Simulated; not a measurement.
## Sr2MoO4: parallel and opposed starts

Wanted: the moments of Sr2MoO4 and the energy of each order that was tried.

Method: PBEsol with U = 1.6 eV on Mo d; plane-wave spin-polarised DFT, collinear, default PAW files, self-consistent single point.

### 1. The structure

It takes space group I4/mmm (No. 139, tetragonal). Conventional cell: a = 3.894 Å, b = 3.894 Å, c = 12.967 Å, α = 90.00°, β = 90.00°, γ = 90.00°. Nearest to Sr lie 9 O at 2.44 to 2.76 Å. Nearest to Mo lie 6 O at 1.95 to 2.12 Å. Nearest to O lie 2 Mo at 1.95 Å and 4 Sr at 2.74 Å. O has 1 Mo at 2.12 Å and 5 Sr at 2.44 to 2.76 Å nearest. Farther neighbours and most contacts between anions are not listed.

Structure file:

```cif
data_structure
_symmetry_space_group_name_H-M 'I4/mmm'
_symmetry_Int_Tables_number 139
_cell_length_a 3.8936
_cell_length_b 3.8936
_cell_length_c 12.9674
_cell_angle_alpha 90.000
_cell_angle_beta 90.000
_cell_angle_gamma 90.000
_cell_volume 196.58
loop_
_atom_site_label
_atom_site_type_symbol
_atom_site_symmetry_multiplicity
_atom_site_Wyckoff_symbol
_atom_site_fract_x
_atom_site_fract_y
_atom_site_fract_z
_atom_site_occupancy
Sr1 Sr 4 e 0.00000 0.00000 0.35106 1
Mo1 Mo 2 a 0.00000 0.00000 0.00000 1
O1 O 4 c 0.00000 0.50000 0.00000 1
O2 O 4 e 0.50000 0.50000 0.33682 1
```

### 2. Order 1, typed as ferro +

The density is converged from the given moments; the state reached depends on that start.

All moments start parallel, the simplest order.

Input file input.yaml:

```yaml
crystal:
  lattice:
    - [-1.9467807415, 1.9467807415, 6.4837030641]
    - [1.9467807415, -1.9467807415, 6.4837030641]
    - [1.9467807415, 1.9467807415, -6.4837030641]
  atoms:
    - { symbol: Sr, position: [0.35105799, 0.35105799, 0.0] }
    - { symbol: Sr, position: [0.64894201, 0.64894201, 0.0] }
    - { symbol: Mo, position: [0.0, 0.0, 0.0], spin: 2.0 }
    - { symbol: O, position: [0.5, 0.0, 0.5] }
    - { symbol: O, position: [0.0, 0.5, 0.5] }
    - { symbol: O, position: [0.83682152, 0.83682152, 0.0] }
    - { symbol: O, position: [0.16317848, 0.16317848, 0.0] }
magnetization:
  spin_polarized: true
kpoints:
  mp_grid: { grid: [8, 8, 8] }
hamiltonian:
  xc: pbesol
  hubbard:
    sites: [{ species: Mo, l: d, u_eff: 1.6 }]
    projectors: ortho-atomic
scf:
  occupations: { method: fermi_dirac, width: 0.1 }
checkpoint:
  write: ground.run
  compress: false
  write_wavefunctions: false
  write_every: 100000
```

The run is started by

```
$ dft run input.yaml --threads 4 --pin off --max-ram 8192MiB --backend cpu --events-out ev --progress --plain --runs-dir out
```

Numbers of over 12 decimals in the logs are rounded to 6 here.

The log of the run:

```text
basis.fft_grid_basis auto: the FFT boxes are laid along the combinations [[1, 0, 1], [0, 1, 1], [0, 0, 1]] of the cell's own vectors, 3.894, 3.894 and 7.044 Å long. The dense box has 27×27×48 points. Along the cell's own vectors, as sized, it would have 48×48×48, 3.16 times as many. Of the 16 symmetry operations that the crystal satisfies within crystal.symmetry.tolerance (time reversal apart; of a slab, those that k [...]
Engine: dft, aarch64-unknown-linux-gnu
Pseudopotentials: kind: paw
Pseudopotential: Sr, paw, valence charge 10, recommended cutoff 420 eV (normal), Sr.paw
Pseudopotential: Mo, paw, valence charge 14, recommended cutoff 420 eV (normal), Mo.paw
Pseudopotential: O, paw, valence charge 6, recommended cutoff 420 eV (normal), O.paw
Functional definition: PBEsol
  exchange = pbesol_x
  correlation = pbesol_c
Crystal: 7 atoms, lattice volume = 98.292 Å³
Basis set: ecut = 420 eV, 1929 PW (Γ), FFT grids on a1+a3, a2+a3, a3
Bands: 37, of which v1, the nominal top of the filled ones, is band 29 counted from 1 (28 counted from 0)
Symmetry: 16 space group operations
Space group: I4/mmm (ITA 139), of the structure as read, at distance tolerance 4.6e-5 Å
Magnetic group: BNS 139.531 (UNI 1191), of the structure as read, at distance tolerance 4.6e-5 Å
k-points: 59 of 512
Non-local potential: Sr, projectors of the file, l = 0: 3, l = 1: 2, l = 2: 2
Non-local potential: Mo, projectors of the file, l = 0: 3, l = 1: 2, l = 2: 2, l = 3: 1
Non-local potential: O, projectors of the file, l = 0: 2, l = 1: 2, l = 2: 1
PAW form: soft (Blöchl's): semilocal exchange-correlation on the pseudo side does not see the compensation charge
PAW frozen core: Sr, regenerated for the run's functional, and the local potential with it (the file was generated under x = pbe(κ = 0.804, μ = 0.219515), c = pbe(β = 0.066725))
PAW frozen core: Mo, regenerated for the run's functional, and the local potential with it (the file was generated under x = pbe(κ = 0.804, μ = 0.219515), c = pbe(β = 0.066725))
PAW frozen core: O, regenerated for the run's functional, and the local potential with it (the file was generated under x = pbe(κ = 0.804, μ = 0.219515), c = pbe(β = 0.066725))
PAW one-centre angular grid: Sr, 110 points (default); XC on 64 Gauss nodes
PAW one-centre angular grid: Mo, 590 points (default); XC on 64 Gauss nodes
PAW one-centre angular grid: O, 110 points (default); XC on 64 Gauss nodes
Initial density: superposition of atomic densities (chi_scale 0.1, normalization cell, long waves kept (reshape's long-wave potential 0.25 eV rms))
Starting moments: Σ|m| = 2 μB on 1 of 7 sites
Initial wavefunctions: pseudopotential atomic-orbital guess
Functional: x = pbesol(κ = 0.804, μ = 0.123457), c = pbesol(β = 0.046)
SCF iter   1: F=—  HF=-14137.495706 eV  |F-HF|=—  |Δ(HF+E_count)|=         —  Δρ=8.76e-2 (↑8.76e-2 ↓3.89e-2)  dr2=4.31e1  dr2_m=1.24e0  M=0.592 μB ∫|m|=0.858 μB  β_m=0.30  ethr=3.10e-3  ⟨swp⟩=10.2  Hψ=23582  notcnv=0
preconditioner: auto → Kerker (q_TF=auto, 2.499 Å⁻¹)  [metal: Δε(μ)=0.014 eV  Ē_g=14.009 eV  σ=0.100 eV  W_gap=0.03  n_scr=32 (ndim 8)  ℏωp=25.4 eV  f_vac=0.000  D(μ)=4.29/eV (n_scr^D=32)]
spin=Collinear: Kerker preconditioning applied to the charge; magnetization (m = ρ↑ − ρ↓) channel mixes plain (no charge-response kernel on spin).
SCF iter   2: F=—  HF=-14133.539973 eV  |F-HF|=—  |Δ(HF+E_count)|=    3.96e0  Δρ=4.60e-2 (↑4.60e-2 ↓2.90e-2)  dr2=1.49e1  dr2_m=3.47e-1  M=1.036 μB ∫|m|=1.206 μB  β_m=0.30  ethr=3.10e-3  ⟨swp⟩=3.1  Hψ=9958  notcnv=0  defer=8
SCF iter   3: F=—  HF=-14131.505719 eV  |F-HF|=—  |Δ(HF+E_count)|=    2.03e0  Δρ=1.96e-2 (↑1.50e-2 ↓1.96e-2)  dr2=1.46e0  dr2_m=1.20e-1  M=1.148 μB ∫|m|=1.247 μB  β_m=0.30  ethr=3.10e-3  ⟨swp⟩=5.6  Hψ=14968  notcnv=0  defer=11
SCF iter   4: F=—  HF=-14131.266992 eV  |F-HF|=—  |Δ(HF+E_count)|=   2.39e-1  Δρ=1.24e-2 (↑1.10e-2 ↓1.24e-2)  dr2=2.75e-1  dr2_m=5.89e-2  M=1.236 μB ∫|m|=1.303 μB  β_m=1.00  ethr=2.52e-3  ⟨swp⟩=5.2  Hψ=9603  notcnv=0  defer=48
SCF iter   5: F=—  HF=-14131.275317 eV  |F-HF|=—  |Δ(HF+E_count)|=   8.33e-3  Δρ=4.96e-3 (↑4.96e-3 ↓4.51e-3)  dr2=1.18e-1  dr2_m=1.35e-3  M=1.284 μB ∫|m|=1.335 μB  β_m=1.00  ethr=4.74e-4  ⟨swp⟩=2.5  Hψ=8130  notcnv=0  defer=57
SCF iter   6: F=—  HF=-14131.267812 eV  |F-HF|=—  |Δ(HF+E_count)|=   7.51e-3  Δρ=2.57e-3 (↑2.44e-3 ↓2.57e-3)  dr2=3.30e-2  dr2_m=3.16e-4  M=1.318 μB ∫|m|=1.362 μB  β_m=1.00  ethr=2.03e-4  ⟨swp⟩=2.5  Hψ=7048  notcnv=0  defer=59
SCF iter   7: F=—  HF=-14131.271010 eV  |F-HF|=—  |Δ(HF+E_count)|=   3.20e-3  Δρ=1.00e-3 (↑8.73e-4 ↓1.00e-3)  dr2=3.57e-3  dr2_m=3.13e-4  M=1.352 μB ∫|m|=1.392 μB  β_m=1.00  ethr=5.69e-5  ⟨swp⟩=2.7  Hψ=7648  notcnv=0  defer=59
SCF iter   8: F=—  HF=-14131.275114 eV  |F-HF|=—  |Δ(HF+E_count)|=   4.10e-3  Δρ=7.83e-4 (↑7.83e-4 ↓7.73e-4)  dr2=2.15e-3  dr2_m=1.37e-4  M=1.373 μB ∫|m|=1.411 μB  β_m=1.00  ethr=6.16e-6  ⟨swp⟩=1.1  Hψ=5040  notcnv=0  defer=65
SCF iter   9: F=—  HF=-14131.277706 eV  |F-HF|=—  |Δ(HF+E_count)|=   2.59e-3  Δρ=4.87e-4 (↑4.87e-4 ↓3.58e-4)  dr2=2.62e-4  dr2_m=8.37e-5  M=1.390 μB ∫|m|=1.425 μB  β_m=1.00  ethr=3.71e-6  ⟨swp⟩=2.0  Hψ=7628  notcnv=0  defer=65
SCF iter  10: F=—  HF=-14131.279301 eV  |F-HF|=—  |Δ(HF+E_count)|=   1.59e-3  Δρ=3.81e-4 (↑3.81e-4 ↓3.13e-4)  dr2=1.00e-4  dr2_m=6.77e-5  M=1.405 μB ∫|m|=1.439 μB  β_m=1.00  ethr=4.52e-7  ⟨swp⟩=2.1  Hψ=6187  notcnv=0  defer=66
[...]
spin-set hold released at iteration 12 (site moments contracting): the magnetisation degrees of freedom join the quasi-Newton model from the next iteration; the mixer history was flushed
[...]
SCF iter  18: F=—  HF=-14131.282853 eV  |F-HF|=—  |Δ(HF+E_count)|=   2.59e-6  Δρ=2.51e-5 (↑2.51e-5 ↓1.02e-5)  dr2=2.51e-7  dr2_m=1.85e-7  M=1.530 μB ∫|m|=1.564 μB  β_m=0.96  ethr=6.30e-9  ⟨swp⟩=2.0  Hψ=7696  notcnv=0  defer=69
SCF iter  19: F=—  HF=-14131.282854 eV  |F-HF|=—  |Δ(HF+E_count)|=   4.66e-7  Δρ=8.33e-6 (↑5.60e-6 ↓8.33e-6)  dr2=1.09e-7  dr2_m=1.67e-8  M=1.532 μB ∫|m|=1.567 μB  β_m=0.89  ethr=1.72e-10  ⟨swp⟩=3.2  Hψ=11772  notcnv=0
SCF iter  20: F=-14131.282854 eV  HF=-14131.282854 eV  |F-HF|=2.89e-8  |Δ(HF+E_count)|=   8.18e-8  Δρ=3.89e-6 (↑3.89e-6 ↓3.72e-6)  dr2=3.95e-8  dr2_m=1.23e-9  M=1.532 μB ∫|m|=1.566 μB  ethr=1.72e-10  ⟨swp⟩=3.0  Hψ=9233  notcnv=0
SCF 1 converged in 20 iterations: F = -14131.282854 eV  dr2 = 3.95e-8
  greatest PAW one-centre occupation: 0.999 electrons in one spin orbital (limit 2), on the Mo atom at site 2 (counted from 0), in its partial waves of l = 0
Symmetry: 4 space group operations
k-points: 150 of 512
Initial density: read from a saved state, or passed on in memory by an earlier SCF of this step, an earlier step, the calling program or the single point that the run made first
Starting moments: Σ|m| = 2 μB on 1 of 7 sites; this step starts from the density that it was given
SCF iter   1: F=—  HF=-14130.638527 eV  |F-HF|=—  |Δ(HF+E_count)|=         —  Δρ=1.17e-2 (↑1.17e-2 ↓9.62e-3)  dr2=6.33e-3  dr2_m=1.01e-1  M=1.256 μB ∫|m|=1.304 μB  ethr=1.72e-6  ⟨swp⟩=1.1  Hψ=96848  notcnv=0
preconditioner: auto → Kerker (q_TF=auto, 2.499 Å⁻¹)  [metal: Δε(μ)=0.001 eV  Ē_g=13.816 eV  σ=0.100 eV  W_gap=0.00  n_scr=32 (ndim 8)  ℏωp=25.4 eV  f_vac=0.011  D(μ)=1.93/eV (n_scr^D=10)]
spin=Collinear: Kerker preconditioning applied to the charge; magnetization (m = ρ↑ − ρ↓) channel mixes plain (no charge-response kernel on spin).
SCF iter   2: F=—  HF=-14131.280673 eV  |F-HF|=—  |Δ(HF+E_count)|=         —  Δρ=2.36e-3 (↑1.98e-3 ↓2.36e-3)  dr2=1.33e-2  dr2_m=1.12e-3  M=1.341 μB ∫|m|=1.371 μB  ethr=1.72e-6  ⟨swp⟩=1.0  Hψ=54484  notcnv=0
SCF iter   3: F=—  HF=-14131.282716 eV  |F-HF|=—  |Δ(HF+E_count)|=   2.04e-3  Δρ=6.37e-4 (↑6.37e-4 ↓2.68e-4)  dr2=6.28e-4  dr2_m=7.70e-5  M=1.479 μB ∫|m|=1.511 μB  ethr=1.72e-6  ⟨swp⟩=1.0  Hψ=32500  notcnv=0
SCF iter   4: F=—  HF=-14131.282849 eV  |F-HF|=—  |Δ(HF+E_count)|=   1.32e-4  Δρ=1.12e-4 (↑6.51e-5 ↓1.12e-4)  dr2=2.43e-5  dr2_m=1.89e-6  M=1.523 μB ∫|m|=1.557 μB  ethr=1.08e-6  ⟨swp⟩=1.0  Hψ=25259  notcnv=0
SCF iter   5: F=—  HF=-14131.282854 eV  |F-HF|=—  |Δ(HF+E_count)|=   5.36e-6  Δρ=8.55e-6 (↑8.55e-6 ↓7.78e-6)  dr2=1.86e-7  dr2_m=1.39e-8  M=1.531 μB ∫|m|=1.565 μB  ethr=4.18e-8  ⟨swp⟩=1.0  Hψ=23970  notcnv=0
SCF iter   6: F=-14131.282854 eV  HF=-14131.282854 eV  |F-HF|=4.32e-9  |Δ(HF+E_count)|=   3.86e-8  Δρ=1.58e-6 (↑1.58e-6 ↓1.29e-6)  dr2=5.18e-9  dr2_m=2.36e-10  M=1.531 μB ∫|m|=1.566 μB  ethr=1.72e-10  ⟨swp⟩=1.1  Hψ=31576  notcnv=0
SCF iter   7: F=-14131.282854 eV  HF=-14131.282854 eV  |F-HF|=4.23e-9  |Δ(HF+E_count)|=  2.07e-10  Δρ=1.55e-6 (↑1.55e-6 ↓1.26e-6)  dr2=5.05e-9  dr2_m=2.28e-10  M=1.531 μB ∫|m|=1.566 μB  ethr=8.93e-12  ⟨swp⟩=1.0  Hψ=43942  notcnv=0
SCF 2 converged in 7 iterations: F = -14131.282854 eV  dr2 = 5.05e-9
an SCF from another whole filling of 1 corrected shell (3 electrons), with 12 of the crystal's symmetry operations given up (150 k-points in place of 59), reached no lower state that the run goes on to. This is no proof of a minimum. Whole fillings of corrected shells: 1 of 1 tried, 0 with no close
SCF converged after 20 iterations
Magnetization: 1.5316 μB (29.7658 up, 28.2342 down)
Absolute magnetization: 1.5701 μB (∫|ρ↑−ρ↓|, with the PAW one-centre terms)
Spin contamination: 0.0134 ħ² per cell (⟨S²⟩ above its minimum at these occupations)
Per-site moments (μB) at R_I (Å): [(0.00455998, 1.004978), (0.00455998, 1.004978), (0.739489, 0.803047), (0.010921, 0.803047), (0.010921, 0.803047), (0.049847, 0.872851), (0.049847, 0.872851)]
Free energy (F): -14131.282854 eV
Harris-Foulkes:  -14131.282854 eV  (|F-HF|=2.89e-8)
Internal energy: -14131.222202 eV  (E = F + TS)
E sigma→0 (E₀):  -14131.252528 eV
Entropy (-TS):   -0.060652 eV (-8.665 meV/atom)
Fermi energy:    12.243984 eV
--- Per-component energies (eV) ---
  E_band       = -262.865893
  E_kinetic    = 1633.412597
  E_local      = -4021.965769  (includes V_loc(G=0)·N_el)
  E_nonlocal   = 743.484822
  E_hartree    = 1340.706321
  E_xc         = -819.853855
  E_vxc        = -929.167132  (∫ρ·V_xc dr)
  E_hubbard    = 1.693223  (on-site DFT+U / exact-exchange correction)
  E_vhub       = -0.212464  (the Hubbard potential's part of the band-sum identity)
  E_paw        = -9041.216051  (= ΣΔE_a)
  E_vpaw       = -369.835920  (= ΣTr[D̂ρ^β])
  E_aug_tail   = 0.009721  (compensation charges beyond the density's cutoff)
  E_ewald      = -3968.112355
  E_core_change = 0.619146  (= ΣΔE_core)
  E_smearing   = -0.060652  (= −TS)
  E_closure    = 0.000000  (closes the sum)
  Σ components = -14131.282854   (vs F -14131.282854, Δ=0.00e0)
Occupation matrices written to <dir>
```

Elapsed: 2.2 min, on 4 threads of Arm Neoverse V1, shared host; peak memory 2.7 GiB; 8.5 min of CPU time.

In the SCF lines HF is the Harris–Foulkes energy and dr2 the Hartree energy of the density residual, in eV; the loop may stop once dr2 is under the threshold and the program's other checks hold. Hψ counts applications of the Hamiltonian.

Site moment by atom:

| atom | site moment (μB) |
| --- | --- |
| Sr1 | 0.005 |
| Sr2 | 0.005 |
| Mo3 | 0.739 |
| O4 | 0.011 |
| O5 | 0.011 |
| O6 | 0.050 |
| O7 | 0.050 |

The run ends ferromagnetic, with moments up to 0.739 μB.

### 3. Order 2, typed as antiferro q=(0,0,1/2) +−

Wavevectors q are in fractions of the reciprocal vectors of the first cell as typed.

Now an order with opposed moments, at the same cutoff and smearing.

The shells start from the occupation matrices of the lowest run so far, in the hope that the orders share one orbital state.

This order needs a doubled cell of 14 atoms.

Input file input.yaml:

```yaml
crystal:
  lattice:
    - [-1.9467807415, 1.9467807415, 6.4837030641]
    - [1.9467807415, -1.9467807415, 6.4837030641]
    - [3.893561483, 3.893561483, -12.9674061282]
  atoms:
    - { symbol: Sr, position: [0.35105799, 0.35105799, 0.0] }
    - { symbol: Sr, position: [0.35105799, 0.35105799, 0.5] }
    - { symbol: Sr, position: [0.64894201, 0.64894201, 0.0] }
    - { symbol: Sr, position: [0.64894201, 0.64894201, 0.5] }
    - { symbol: Mo, position: [0.0, 0.0, 0.0], spin: 2.0 }
    - { symbol: Mo, position: [0.0, 0.0, 0.5], spin: -2.0 }
    - { symbol: O, position: [0.5, 0.0, 0.25] }
    - { symbol: O, position: [0.5, 0.0, 0.75] }
    - { symbol: O, position: [0.0, 0.5, 0.25] }
    - { symbol: O, position: [0.0, 0.5, 0.75] }
    - { symbol: O, position: [0.83682152, 0.83682152, 0.0] }
    - { symbol: O, position: [0.83682152, 0.83682152, 0.5] }
    - { symbol: O, position: [0.16317848, 0.16317848, 0.0] }
    - { symbol: O, position: [0.16317848, 0.16317848, 0.5] }
magnetization:
  spin_polarized: true
kpoints:
  mp_grid: { grid: [8, 8, 4] }
hamiltonian:
  xc: pbesol
  hubbard:
    occupation_matrices:
      a2_more:
        matrix:
          - [0.363, 0.0, 0.0, 0.0, 0.0]
          - [0.0, 0.7812, 0.0, 0.0, 0.0]
          - [0.0, 0.0, 0.7812, 0.0, 0.0]
          - [0.0, 0.0, 0.0, 0.3571, 0.0]
          - [0.0, 0.0, 0.0, 0.0, 0.6134]
      a2_less:
        matrix:
          - [0.3401, 0.0, 0.0, 0.0, 0.0]
          - [0.0, 0.2647, 0.0, 0.0, 0.0]
          - [0.0, 0.0, 0.2647, 0.0, 0.0]
          - [0.0, 0.0, 0.0, 0.34, 0.0]
          - [0.0, 0.0, 0.0, 0.0, 0.3931]
    sites:
      - { site: 4, l: d, u_eff: 1.6, starting_ns: [{ spin: up, occupation_matrix: a2_more }, { spin: down, occupation_matrix: a2_less }] }
      - { site: 5, l: d, u_eff: 1.6, starting_ns: [{ spin: up, occupation_matrix: a2_less }, { spin: down, occupation_matrix: a2_more }] }
    projectors: ortho-atomic
scf:
  occupations: { method: fermi_dirac, width: 0.1 }
  lower_state_search: "off"
checkpoint:
  write: ground.run
  compress: false
  write_wavefunctions: false
  write_every: 100000
```

The log of the run:

```text
[...]
Crystal: 14 atoms, lattice volume = 196.584 Å³
Basis set: ecut = 420 eV, 3827 PW (Γ), FFT grids on a1+a2+a3, a2, −a1+a2
Bands: 74, of which v1, the nominal top of the filled ones, is band 58 counted from 1 (57 counted from 0)
Symmetry: 8 space group operations
[...]
k-points: 55 of 256
[...]
Starting moments: Σ|m| = 4 μB on 2 of 14 sites
Starting magnetic order: antiferromagnet; a translation exchanges its spin sublattices: spin-degenerate at every k-point
[...]
SCF iter   1: F=—  HF=-28275.205556 eV  |F-HF|=—  |Δ(HF+E_count)|=         —  Δρ=7.00e-2 (↑7.00e-2 ↓7.00e-2)  dr2=9.17e1  dr2_m=2.76e0  M=0.000 μB ∫|m|=1.017 μB  β_m=0.30  ethr=3.10e-3  ⟨swp⟩=12.7  Hψ=23636  notcnv=0  defer=2
[...]
SCF iter  19: F=-28262.584389 eV  HF=-28262.584389 eV  |F-HF|=5.53e-10  |Δ(HF+E_count)|=   2.75e-8  Δρ=8.70e-7 (↑8.70e-7 ↓8.70e-7)  dr2=1.71e-9  dr2_m=9.72e-10  M=0.000 μB ∫|m|=2.422 μB  ethr=1.09e-11  ⟨swp⟩=1.0  Hψ=11431  notcnv=0
SCF 1 converged in 19 iterations: F = -28262.584389 eV  dr2 = 1.71e-9
[...]
SCF converged after 19 iterations
Magnetization: 0.0000 μB (58.0000 up, 58.0000 down)
Absolute magnetization: 2.4246 μB (∫|ρ↑−ρ↓|, with the PAW one-centre terms)
[...]
Per-site moments (μB) at R_I (Å): [(0.000831473, 1.004978), (-0.000831473, 1.004978), (0.000831473, 1.004978), (-0.000831473, 1.004978), (0.623859, 0.803047), (-0.623859, 0.803047), (-5.668577190904174e-19, 0.803047), (-3.111180573029917e-18, 0.803047), (1.837178852866139e-18, 0.803047), (-8.66419411800742e-18, 0.803047), (0.010677, 0.872851), (-0.010677, 0.872851), (0.010677, 0.872851), (-0.010677, 0.872851)]
Free energy (F): -28262.584389 eV
[...]
Internal energy: -28262.383130 eV  (E = F + TS)
E sigma→0 (E₀):  -28262.483760 eV
Entropy (-TS):   -0.201259 eV (-14.376 meV/atom)
Fermi energy:    11.754589 eV
[...]
--- Specified on-site occupations, and those of the state reported ---
  electrons in the specified blocks: 8.9970 specified, 9.0417 found
  site 4 (l=d) ↑: largest change of an orbital's occupation 0.1282; electrons 2.8959 specified, 2.7834 found; spectral distance 0.1302
  site 5 (l=d) ↓: largest change of an orbital's occupation 0.1282; electrons 2.8959 specified, 2.7834 found; spectral distance 0.1302
[...]
Occupation matrices written to <dir>
```

Elapsed: 35 s, on 4 threads; peak memory 1.5 GiB.

Site moment by atom:

| atom | site moment (μB) |
| --- | --- |
| Sr1 | 0.001 |
| Sr2 | -0.001 |
| Sr3 | 0.001 |
| Sr4 | -0.001 |
| Mo5 | 0.624 |
| Mo6 | -0.624 |
| O7 | 0.000 |
| O8 | 0.000 |
| O9 | 0.000 |
| O10 | 0.000 |
| O11 | 0.011 |
| O12 | -0.011 |
| O13 | 0.011 |
| O14 | -0.011 |

The run ends antiferromagnetic, with moments up to 0.624 μB, 1.33 meV an atom below the first run in free energy.

[end of part 1 of 2]

[Logs and program files are shortened in this print: banners, set-up blocks, solver, clock and traceback lines can be left out without a mark of their own.]

[Logs are printed without paths, hosts, clocks, repeated set-up lines and the standing remarks that a program may print on its own settings, such as how far it seeks lower states.]

[Hosts, paths, dates, database ids (printed as entryN), source tags and the programs' standing remarks are cut or masked in the printed files.]

[Where a cell is said to come from a database of computed structures, the database is the Materials Project.]
